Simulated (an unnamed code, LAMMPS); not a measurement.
# How settings change the result for rapidly quenched Cu25Fe41Mg18Si16 (at. %) (61 atoms)

Aim: see how far forces, energy and pressure of rapidly quenched Cu25Fe41Mg18Si16 (at. %) (61 atoms) move when the settings change, and what each change costs. A setting counts as converged where the r.m.s. difference of forces stays under 1 % of the r.m.s. force.

Program: the unnamed code. Level of theory: Kohn-Sham DFT, PBE, PAW (set soft_2), plane waves. Results are calculated unless marked as measured.

## (1) Set-up

The cell holds 61 atoms: 15 Cu, 25 Fe, 11 Mg and 10 Si. Cell: a = 9.893 Å, b = 9.893 Å, c = 9.893 Å, α = 90.0°, β = 90.0°, γ = 90.0°. 61 atoms (15 Cu, 25 Fe, 11 Mg, 10 Si) placed at random at 4.82 g/cm³, melted at 2000 K for 10 ps at fixed volume with the MEAM Al-Si-Mg-Cu-Fe potential (Jelinek et al., Phys. Rev. B 85, 245102 (2012)). Quenched from 2000 K to 300 K at 6 K/ps and zero pressure, held 5 ps, then minimised at fixed cell.

Before any run, some limits are plain. The quench rate of 6 K/ps far exceeds what a furnace or splat quench reaches, so expect more defects and frozen-in strain than in a real sample. The starting topology of bonds comes from the classical model, and needn't be the one that DFT or experiment would give.

## (2) Making the structure

A classical potential makes the cell.

This step: classical MD, MEAM Al-Si-Mg-Cu-Fe potential (Jelinek et al., Phys. Rev. B 85, 245102 (2012)) (LAMMPS 22 Jul 2025 - Update 4).

The input, in.lmp:

```
# melt-quench of Cu15Fe25Mg11Si10
units metal
atom_style atomic
boundary p p p
region box block 0 9.9975 0 9.9975 0 9.9975
create_box 4 box
mass 1 63.5460   # Cu
mass 2 55.8450   # Fe
mass 3 24.3050   # Mg
mass 4 28.0850   # Si
create_atoms 1 random 15 417398 NULL overlap 1.83 maxtry 2000
create_atoms 2 random 25 417405 NULL overlap 1.83 maxtry 2000
create_atoms 3 random 11 417412 NULL overlap 1.83 maxtry 2000
create_atoms 4 random 10 417419 NULL overlap 1.83 maxtry 2000
pair_style meam
pair_coeff * * library.meam AlS SiS MgS CuS FeS AlSiMgCuFe.meam CuS FeS MgS SiS
neigh_modify delay 0 every 1 check yes
thermo_style custom step time temp pe press density
thermo_modify norm yes
timestep 0.002
thermo 100
min_style cg
minimize 1e-4 1e-4 200 2000
reset_timestep 0
velocity all create 2000 417399 mom yes dist gaussian
fix lim all nve/limit 0.05
fix lan all langevin 2000 2000 0.2 417400 zero yes
thermo 500
run 1000 post no
unfix lim
unfix lan
thermo 833
fix md all nvt temp 2000 2000 0.2
run 5000 post no
unfix md
thermo 14166
fix md all npt temp 2000 300 0.2 iso 0 0 2
run 141667 post no
unfix md
thermo 1250
fix md all npt temp 300 300 0.2 iso 0 0 2
run 2500 post no
unfix md
thermo 100
min_style cg
minimize 0 1e-3 2000 20000
write_dump all custom glass.dump id type xs ys zs modify sort id
```

Launch:

```sh
$ lmp -in in.lmp -log none -nocite
```

Numbers of over 12 decimals in the logs are rounded to 6 here.

The program printed:

```text
LAMMPS (22 Jul 2025 - Update 4)
Created orthogonal box = (0 0 0) to (9.9975 9.9975 9.9975)
Created 15 atoms
Created 25 atoms
Created 11 atoms
Created 10 atoms
   Step          Time           Temp          PotEng         Press         Density
         0   0              0             -1.3810777      417384.18      4.8150053
        44   0.088          0             -3.1535339     -9588.7185      4.8150053
Minimization stats:
  Stopping criterion = energy tolerance
  Energy initial, next-to-last, final =
     -1.38107772127124  -3.15353294907504  -3.15353393579087
  Force two-norm initial, final = 95.540165 7.8704921
  Iterations, force evaluations = 44 64
   Step          Time           Temp          PotEng         Press         Density
         0   0              2000          -3.1535339      6991.5189      4.8150053
       500   1              1967.7174     -3.0897364      20523.509      4.8150053
[... 10 lines left out ...]
[... 1 line left out ...]
   Step          Time           Temp          PotEng         Press         Density
[... 12 lines left out ...]
   Step          Time           Temp          PotEng         Press         Density
[... 4 lines left out ...]
   Step          Time           Temp          PotEng         Press         Density
    150167   300.334        255.92078     -3.5476229      2012.276       4.9695185
    150200   300.4          255.92078     -3.5950174     -3109.8345      4.9695185
    150300   300.6          255.92078     -3.5952852     -3581.4796      4.9695185
    150335   300.67         255.92078     -3.5952853     -3580.1837      4.9695185
Minimization stats:
  Stopping criterion = force tolerance
  Energy initial, next-to-last, final =
     -3.54762294414217  -3.59528528581167  -3.59528528587057
  Force two-norm initial, final = 8.2212318 0.00093849464
  Iterations, force evaluations = 168 779
```

## (3) Plane-wave single point

The first run fixes the reference, at a cutoff of 420 eV.

The input, input.yaml:

```yaml
crystal:
  lattice:
    - [9.89279, 0.0, 0.0]
    - [0.0, 9.89279, 0.0]
    - [0.0, 0.0, 9.89279]
  atoms:
    - { symbol: Cu, position: [0.51866, 0.43227, 0.07211] }
    - { symbol: Cu, position: [0.02877, 0.69882, 0.02565] }
    - { symbol: Cu, position: [0.78991, 0.43701, 0.7255] }
    - { symbol: Cu, position: [0.02434, 0.23074, 0.30234] }
    - { symbol: Cu, position: [0.12203, 0.45469, 0.3803] }
    - { symbol: Cu, position: [0.06538, 0.98519, 0.73027] }
    - { symbol: Cu, position: [0.01023, 0.46846, 0.14186] }
    - { symbol: Cu, position: [0.74294, 0.42761, 0.95983] }
    - { symbol: Cu, position: [0.61478, 0.38502, 0.54779] }
    - { symbol: Cu, position: [0.48655, 0.39393, 0.3355] }
    - { symbol: Cu, position: [0.09951, 0.25724, 0.53622] }
    - { symbol: Cu, position: [0.06139, 0.48641, 0.64454] }
    - { symbol: Cu, position: [0.9599, 0.50123, 0.89727] }
    - { symbol: Cu, position: [0.84613, 0.64211, 0.61797] }
    - { symbol: Cu, position: [0.2732, 0.2382, 0.36117] }
    - { symbol: Fe, position: [0.57766, 0.88423, 0.18939], spin: 2.2 }
    - { symbol: Fe, position: [0.26229, 0.09534, 0.8632], spin: 2.2 }
    - { symbol: Fe, position: [0.75866, 0.76749, 0.8273], spin: 2.2 }
    - { symbol: Fe, position: [0.33804, 0.71107, 0.97182], spin: 2.2 }
    - { symbol: Fe, position: [0.30753, 0.87021, 0.76299], spin: 2.2 }
    - { symbol: Fe, position: [0.45092, 0.79981, 0.37871], spin: 2.2 }
    - { symbol: Fe, position: [0.2997, 0.85229, 0.1984], spin: 2.2 }
    - { symbol: Fe, position: [0.86643, 0.89726, 0.56683], spin: 2.2 }
    - { symbol: Fe, position: [0.62046, 0.18006, 0.34652], spin: 2.2 }
    - { symbol: Fe, position: [0.62495, 0.96281, 0.42612], spin: 2.2 }
    - { symbol: Fe, position: [0.491, 0.04481, 0.7914], spin: 2.2 }
    - { symbol: Fe, position: [0.82637, 0.85189, 0.33125], spin: 2.2 }
    - { symbol: Fe, position: [0.76056, 0.1392, 0.60467], spin: 2.2 }
    - { symbol: Fe, position: [0.55589, 0.11834, 0.12218], spin: 2.2 }
    - { symbol: Fe, position: [0.6628, 0.66948, 0.26366], spin: 2.2 }
    - { symbol: Fe, position: [0.94106, 0.93712, 0.96779], spin: 2.2 }
    - { symbol: Fe, position: [0.60153, 0.69542, 0.01894], spin: 2.2 }
    - { symbol: Fe, position: [0.43439, 0.9284, 0.00013], spin: 2.2 }
    - { symbol: Fe, position: [0.7818, 0.02285, 0.16165], spin: 2.2 }
    - { symbol: Fe, position: [0.67123, 0.18498, 0.88945], spin: 2.2 }
    - { symbol: Fe, position: [0.66132, 0.94486, 0.95807], spin: 2.2 }
    - { symbol: Fe, position: [0.48122, 0.71716, 0.60151], spin: 2.2 }
    - { symbol: Fe, position: [0.29363, 0.097, 0.10876], spin: 2.2 }
    - { symbol: Fe, position: [0.63616, 0.91037, 0.6581], spin: 2.2 }
    - { symbol: Fe, position: [0.39368, 0.98362, 0.55402], spin: 2.2 }
    - { symbol: Mg, position: [0.2757, 0.40865, 0.1546] }
    - { symbol: Mg, position: [0.74008, 0.39315, 0.21422] }
    - { symbol: Mg, position: [0.13451, 0.00808, 0.42752] }
    - { symbol: Mg, position: [0.33497, 0.41704, 0.57534] }
    - { symbol: Mg, position: [0.0431, 0.72713, 0.76678] }
    - { symbol: Mg, position: [0.0654, 0.69859, 0.27431] }
    - { symbol: Mg, position: [0.52971, 0.46951, 0.80122] }
    - { symbol: Mg, position: [0.93722, 0.21586, 0.04896] }
    - { symbol: Mg, position: [0.86431, 0.4005, 0.46494] }
    - { symbol: Mg, position: [0.00673, 0.2529, 0.77309] }
    - { symbol: Mg, position: [0.21705, 0.69492, 0.51809] }
    - { symbol: Si, position: [0.51168, 0.78277, 0.82098] }
    - { symbol: Si, position: [0.20292, 0.9073, 0.98635] }
    - { symbol: Si, position: [0.43901, 0.6633, 0.18266] }
    - { symbol: Si, position: [0.80026, 0.79186, 0.09628] }
    - { symbol: Si, position: [0.80901, 0.01131, 0.78987] }
    - { symbol: Si, position: [0.68179, 0.74786, 0.48768] }
    - { symbol: Si, position: [0.42086, 0.03526, 0.30488] }
    - { symbol: Si, position: [0.83063, 0.0766, 0.39389] }
    - { symbol: Si, position: [0.54167, 0.15038, 0.58561] }
    - { symbol: Si, position: [0.43669, 0.21029, 0.94823] }
magnetization:
  spin_polarized: true
kpoints:
  mp_grid: { grid: [2, 2, 2] }
hamiltonian:
  xc: pbe
scf:
  occupations: { method: fermi_dirac, width: 0.1 }
  lower_state_search: "off"
output:
  forces: true
  stress: true
  populations: true
  dos:
    method: { smearing: { sigma: 0.15 } }
    de: 0.1
    projected: { site_lists: { Cu: [Cu], Fe: [Fe], Mg: [Mg], Si: [Si] } }
  eigenvalues: true
  write_density: true
  write_potential: true
  volumetric_format: npy
  elf: true
```

Launch:

```sh
$ dft run input.yaml --threads 4 --pin off --max-ram 15872MiB --backend cpu --events-out ev --progress --plain --runs-dir out
```

The program printed:

```text
Engine: dft, x86_64-unknown-linux-gnu
Pseudopotentials: kind: paw
Pseudopotential: Cu, paw, valence charge 19, recommended cutoff 420 eV (normal), Cu.paw
Pseudopotential: Fe, paw, valence charge 16, recommended cutoff 420 eV (normal), Fe.paw
Pseudopotential: Mg, paw, valence charge 10, recommended cutoff 420 eV (normal), Mg.paw
Pseudopotential: Si, paw, valence charge 4, recommended cutoff 420 eV (normal), Si.paw
[... 5 lines on functional and potentials left out ...]
Crystal: 61 atoms, lattice volume = 968.181 Å³
Basis set: ecut = 420 eV, 18949 PW (Γ), exchange–correlation on 144×144×144 points (8 copies of the dense FFT grid, shifted against one another)
Bands: 534, of which v1, the nominal top of the filled ones, is band 418 counted from 1 (417 counted from 0)
Symmetry: 1 space group operations
Space group: P1 (ITA 1), of the structure as read, at distance tolerance 9.9e-5 Å
Magnetic group: BNS 1.1 (UNI 1), of the structure as read, at distance tolerance 9.9e-5 Å
k-points: 8
[... 9 lines on functional and potentials left out ...]
Initial density: superposition of atomic densities (chi_scale 0.1, normalization cell, long waves kept (reshape's long-wave potential 0.41 eV rms))
Starting moments: Σ|m| = 55 μB on 25 of 61 sites
Initial wavefunctions: pseudopotential atomic-orbital guess
Functional: x = pbe(κ = 0.804, μ = 0.219515), c = pbe(β = 0.066725)
SCF iter   1: F=—  HF=-239031.949938 eV  |F-HF|=—  |Δ(HF+E_count)|=         —  Δρ=4.07e-1 (↑3.36e-1 ↓4.07e-1)  dr2=8.06e3  dr2_m=7.80e1  M=13.270 μB ∫|m|=16.723 μB  β_m=0.30  ethr=3.10e-3  ⟨swp⟩=5.4  Hψ=30934  notcnv=0  defer=201
preconditioner: auto → Kerker (q_TF=auto, 2.662 Å⁻¹)  [metal: Δε(μ)=0.001 eV  Ē_g=6.223 eV  σ=0.100 eV  W_gap=0.00  n_scr=304 (ndim 8)  ℏωp=24.7 eV  f_vac=0.024  D(μ)=85.68/eV (n_scr^D=1020)]
spin=Collinear: Kerker preconditioning applied to the charge; magnetization (m = ρ↑ − ρ↓) channel mixes plain (no charge-response kernel on spin).
SCF iter   2: F=—  HF=-239287.420720 eV  |F-HF|=—  |Δ(HF+E_count)|=    2.55e2  Δρ=2.80e-1 (↑2.80e-1 ↓2.27e-1)  dr2=2.35e3  dr2_m=1.41e1  M=29.058 μB ∫|m|=30.680 μB  β_m=0.30  ethr=3.10e-3  ⟨swp⟩=4.7  Hψ=22636  notcnv=0  defer=771
SCF iter   3: F=—  HF=-238947.305481 eV  |F-HF|=—  |Δ(HF+E_count)|=    3.40e2  Δρ=1.06e-1 (↑1.01e-1 ↓1.06e-1)  dr2=2.77e2  dr2_m=2.46e0  M=39.930 μB ∫|m|=42.314 μB  β_m=1.00  ethr=3.10e-3  ⟨swp⟩=4.0  Hψ=22900  notcnv=0  defer=681
SCF iter   4: F=—  HF=-238913.614914 eV  |F-HF|=—  |Δ(HF+E_count)|=    3.37e1  Δρ=1.01e-1 (↑7.26e-2 ↓1.01e-1)  dr2=3.15e2  dr2_m=4.33e0  M=41.601 μB ∫|m|=45.191 μB  β_m=0.30  ethr=3.10e-3  ⟨swp⟩=2.9  Hψ=19657  notcnv=0  defer=884
SCF iter   5: F=—  HF=-238901.583005 eV  |F-HF|=—  |Δ(HF+E_count)|=    1.20e1  Δρ=4.83e-2 (↑4.01e-2 ↓4.83e-2)  dr2=6.13e1  dr2_m=1.14e0  M=43.379 μB ∫|m|=47.178 μB  β_m=0.30  ethr=3.10e-3  ⟨swp⟩=2.0  Hψ=14902  notcnv=0  defer=887
SCF iter   6: F=—  HF=-238901.820808 eV  |F-HF|=—  |Δ(HF+E_count)|=   2.38e-1  Δρ=4.24e-2 (↑2.88e-2 ↓4.24e-2)  dr2=6.15e1  dr2_m=2.13e0  M=43.777 μB ∫|m|=47.932 μB  β_m=0.30  ethr=3.10e-3  ⟨swp⟩=3.8  Hψ=18406  notcnv=0  defer=887
SCF iter   7: F=—  HF=-238900.113956 eV  |F-HF|=—  |Δ(HF+E_count)|=    1.71e0  Δρ=2.11e-2 (↑2.01e-2 ↓2.11e-2)  dr2=1.83e1  dr2_m=1.93e0  M=45.648 μB ∫|m|=50.017 μB  β_m=0.30  ethr=3.10e-3  ⟨swp⟩=2.0  Hψ=10372  notcnv=0  defer=914
SCF iter   8: F=—  HF=-238899.330270 eV  |F-HF|=—  |Δ(HF+E_count)|=   7.84e-1  Δρ=2.49e-2 (↑1.92e-2 ↓2.49e-2)  dr2=1.39e1  dr2_m=1.66e0  M=46.888 μB ∫|m|=51.445 μB  β_m=0.30  ethr=2.19e-3  ⟨swp⟩=3.0  Hψ=15275  notcnv=0  defer=914
SCF iter   9: F=—  HF=-238898.933643 eV  |F-HF|=—  |Δ(HF+E_count)|=   3.97e-1  Δρ=2.03e-2 (↑1.49e-2 ↓2.03e-2)  dr2=6.50e0  dr2_m=1.45e0  M=47.855 μB ∫|m|=52.601 μB  β_m=0.30  ethr=1.67e-3  ⟨swp⟩=2.1  Hψ=10405  notcnv=0  defer=896
SCF iter  10: F=—  HF=-238898.110050 eV  |F-HF|=—  |Δ(HF+E_count)|=   8.24e-1  Δρ=1.16e-2 (↑1.15e-2 ↓1.16e-2)  dr2=9.74e-1  dr2_m=1.06e0  M=48.521 μB ∫|m|=53.440 μB  β_m=1.00  ethr=7.79e-4  ⟨swp⟩=2.1  Hψ=11441  notcnv=0  defer=896
[...]
spin-set hold released at iteration 17 (site moments' squared step at or under half its running peak, from the soft ceiling on): the magnetisation degrees of freedom join the quasi-Newton model from the next iteration; the mixer history was flushed
[...]
SCF iter  43: F=—  HF=-238898.812164 eV  |F-HF|=—  |Δ(HF+E_count)|=   7.29e-7  Δρ=2.61e-5 (↑1.09e-5 ↓2.61e-5)  dr2=1.70e-5  dr2_m=6.26e-7  M=52.566 μB ∫|m|=58.571 μB  β_m=0.25  ethr=5.34e-10  ⟨swp⟩=2.0  Hψ=12167  notcnv=0  defer=888  recentre
SCF iter  44: F=—  HF=-238898.812163 eV  |F-HF|=—  |Δ(HF+E_count)|=   3.97e-7  Δρ=1.63e-5 (↑8.47e-6 ↓1.63e-5)  dr2=7.89e-6  dr2_m=2.00e-7  M=52.567 μB ∫|m|=58.571 μB  β_m=0.19  ethr=5.34e-10  ⟨swp⟩=2.0  Hψ=12252  notcnv=0  defer=888
SCF iter  45: F=—  HF=-238898.812163 eV  |F-HF|=—  |Δ(HF+E_count)|=   1.76e-7  Δρ=6.19e-6 (↑4.06e-6 ↓6.19e-6)  dr2=1.66e-6  dr2_m=4.08e-8  M=52.567 μB ∫|m|=58.571 μB  β_m=0.16  ethr=5.34e-10  ⟨swp⟩=2.0  Hψ=8065  notcnv=0  defer=888
SCF iter  46: F=—  HF=-238898.812163 eV  |F-HF|=—  |Δ(HF+E_count)|=   2.18e-8  Δρ=3.25e-6 (↑2.68e-6 ↓3.25e-6)  dr2=5.37e-7  dr2_m=2.65e-8  M=52.567 μB ∫|m|=58.571 μB  β_m=0.23  ethr=1.99e-10  ⟨swp⟩=1.2  Hψ=7660  notcnv=0  defer=888
SCF iter  47: F=—  HF=-238898.812163 eV  |F-HF|=—  |Δ(HF+E_count)|=   4.58e-8  Δρ=3.08e-6 (↑2.75e-6 ↓3.08e-6)  dr2=4.73e-7  dr2_m=1.95e-8  M=52.567 μB ∫|m|=58.571 μB  β_m=0.29  ethr=6.43e-11  ⟨swp⟩=1.0  Hψ=7652  notcnv=0  defer=888
SCF iter  48: F=—  HF=-238898.812163 eV  |F-HF|=—  |Δ(HF+E_count)|=   7.17e-8  Δρ=5.17e-6 (↑2.17e-6 ↓5.17e-6)  dr2=7.05e-7  dr2_m=3.39e-8  M=52.567 μB ∫|m|=58.572 μB  β_m=0.30  ethr=5.67e-11  ⟨swp⟩=2.0  Hψ=10293  notcnv=0  defer=888
SCF iter  49: F=—  HF=-238898.812163 eV  |F-HF|=—  |Δ(HF+E_count)|=   2.56e-8  Δρ=4.54e-6 (↑2.43e-6 ↓4.54e-6)  dr2=6.42e-7  dr2_m=1.58e-8  M=52.567 μB ∫|m|=58.572 μB  β_m=0.27  ethr=5.67e-11  ⟨swp⟩=2.0  Hψ=8600  notcnv=0  defer=888
SCF iter  50: F=—  HF=-238898.812163 eV  |F-HF|=—  |Δ(HF+E_count)|=   2.69e-8  Δρ=2.53e-6 (↑1.30e-6 ↓2.53e-6)  dr2=1.85e-7  dr2_m=8.01e-9  M=52.567 μB ∫|m|=58.572 μB  β_m=0.31  ethr=5.67e-11  ⟨swp⟩=1.2  Hψ=7671  notcnv=0  defer=888
SCF iter  51: F=—  HF=-238898.812163 eV  |F-HF|=—  |Δ(HF+E_count)|=   3.62e-8  Δρ=2.71e-6 (↑9.55e-7 ↓2.71e-6)  dr2=1.50e-7  dr2_m=1.05e-8  M=52.567 μB ∫|m|=58.572 μB  β_m=0.25  ethr=2.21e-11  ⟨swp⟩=2.0  Hψ=10637  notcnv=0  defer=888
SCF iter  52: F=-238898.812163 eV  HF=-238898.812163 eV  |F-HF|=6.14e-8  |Δ(HF+E_count)|=  6.98e-10  Δρ=1.63e-6 (↑1.07e-6 ↓1.63e-6)  dr2=7.57e-8  dr2_m=3.46e-9  M=52.567 μB ∫|m|=58.572 μB  ethr=1.20e-11  ⟨swp⟩=14.0  Hψ=60184  notcnv=0
SCF 1 converged in 52 iterations: F = -238898.812163 eV  dr2 = 7.57e-8
  greatest PAW one-centre occupation: 1.003 electrons in one spin orbital (limit 2), on the Fe atom at site 17 (counted from 0), in its partial waves of l = 1
SCF converged after 52 iterations
Magnetization: 52.5670 μB (443.7835 up, 391.2165 down)
Absolute magnetization: 58.6037 μB (∫|ρ↑−ρ↓|, with the PAW one-centre terms)
Spin contamination: 2.3433 ħ² per cell (⟨S²⟩ above its minimum at these occupations)
Per-site moments (μB) at R_I (Å): [(0.013030, 1.023698), (0.00659837, 1.001798), (0.0004717, 0.972470), (-0.011171, 1.008312), (-0.00254731, 1.030787), [...]
Free energy (F): -238898.812163 eV
Harris-Foulkes:  -238898.812163 eV  (|F-HF|=6.14e-8)
Internal energy: -238897.415933 eV  (E = F + TS)
E sigma→0 (E₀):  -238898.114048 eV
Entropy (-TS):   -1.396230 eV (-22.889 meV/atom)
Fermi energy:    11.041777 eV
--- Per-component energies (eV) ---
  E_band       = -18462.485654
  E_kinetic    = 14517.291455
  E_local      = -183365.978038  (includes V_loc(G=0)·N_el)
  E_nonlocal   = 12662.541331
  E_hartree    = 79383.744876
  E_xc         = -5140.074867
  E_vxc        = -6378.248484  (∫ρ·V_xc dr)
  E_paw        = -67490.245757  (= ΣΔE_a)
  E_vpaw       = -14665.584154  (= ΣTr[D̂ρ^β])
  E_aug_tail   = 0.025742  (compensation charges beyond the density's cutoff)
  E_ewald      = -89464.720675
  E_smearing   = -1.396230  (= −TS)
  E_closure    = 0.000000  (closes the sum)
  Σ components = -238898.812163   (vs F -238898.812163, Δ=0.00e0)
--- Forces (eV/Å), atoms counted from 1 ---
  atom   1  Cu     0.05363440     0.16903823    -0.07520954
  atom   2  Cu     0.16605774     0.36434852    -0.07048249
  atom   3  Cu     0.21864051    -0.75583499    -0.31828299
  atom   4  Cu    -0.41175252     0.10657973    -0.32997517
  atom   5  Cu     0.12050605    -0.05520072     0.19434338
  atom   6  Cu     0.05686258     0.33372488    -0.15519714
  atom   7  Cu    -0.27192338    -0.16137546     0.26431585
  atom   8  Cu    -0.15629938     0.12379145     0.30657163
  atom   9  Cu    -0.21186638    -0.20272495     0.18108230
  atom  10  Cu    -0.11234298     0.37454245    -0.39558082
  atom  11  Cu     0.07102374    -0.04347566     0.17484124
  atom  12  Cu    -0.24082490    -0.02117551    -0.24518007
  atom  13  Cu     0.44556652    -0.06748573    -0.23390947
  atom  14  Cu     0.19676605     0.02745496    -0.30684360
[...]
atom  60  Si    -0.26212476     0.66402404    -0.18214534
  atom  61  Si     0.07443823     1.37647459     0.39351811
  max |Σ_I F_I| component: 4.04e-5 eV/Å
--- Stress (GPa, compression-positive) ---
       -2.027569       0.464852       0.535004
        0.464852      -3.858352      -0.345648
        0.535004      -0.345647      -0.448113
  P = ⅓ Tr σ = -2.1113 GPa (-21.113 kbar)
--- Band table (eV; the first three rows and the last of 16) ---
  k-point 0 ↑: bands = ["-101.8214", "-101.7415", "-101.6903", "-101.6626", [... 518 levels ...], "18.0504", "18.1211", "18.1493", "18.1902", "18.2618", "18.3671", "18.4612", "18.5007", "18.5554", "18.6334", "18.6560", "18.7530"]
[...]
--- Löwdin populations: 61 sites ---
  site symbol       q [e]    m [muB]
     0     Cu     18.8059     0.0082
     1     Cu     18.8643     0.0064
     2     Cu     19.0325    -0.0139
[...]
60     Si      4.7207    -0.1332
  spilling = 0.013442 (of n_electrons = 835.000000)
```

Elapsed: 13 min, on 4 threads of Intel Xeon Platinum 8375C at 2.90GHz (Ice Lake), shared host; peak memory 11 GiB; 50 min of CPU time.

In the SCF lines HF is the Harris–Foulkes energy and dr2 the Hartree energy of the density residual, in eV; the loop may stop once dr2 is under the threshold and the program's other checks hold. Hψ counts applications of the Hamiltonian.

Numbers from this run:

- free energy: -238898.8122 eV
- free energy per atom: -3916.3740 eV/atom
- SCF cycles: 52
- pressure: -2.111 GPa
- r.m.s. force component: 0.4608 eV/Å
- longest force: 2.354 eV/Å
- Fermi energy: 11.04 eV
- levels partly filled by over 2 per cent: 272
- total moment: 52.57 μB
- absolute moment: 58.6 μB
- spilling of the projection: 0.01344

The r.m.s. force component of 0.46 eV/Å and the pressure of -2.1 GPa set the scale for the differences below.

(Continued in part 2 of 3.)

[Logs are printed without paths, hosts, clocks, repeated set-up lines and the standing remarks that a program may print on its own settings, such as how far it seeks lower states.]

[Hosts, paths, dates, database ids (printed as entryN), source tags and the programs' standing remarks are cut or masked in the printed files.]
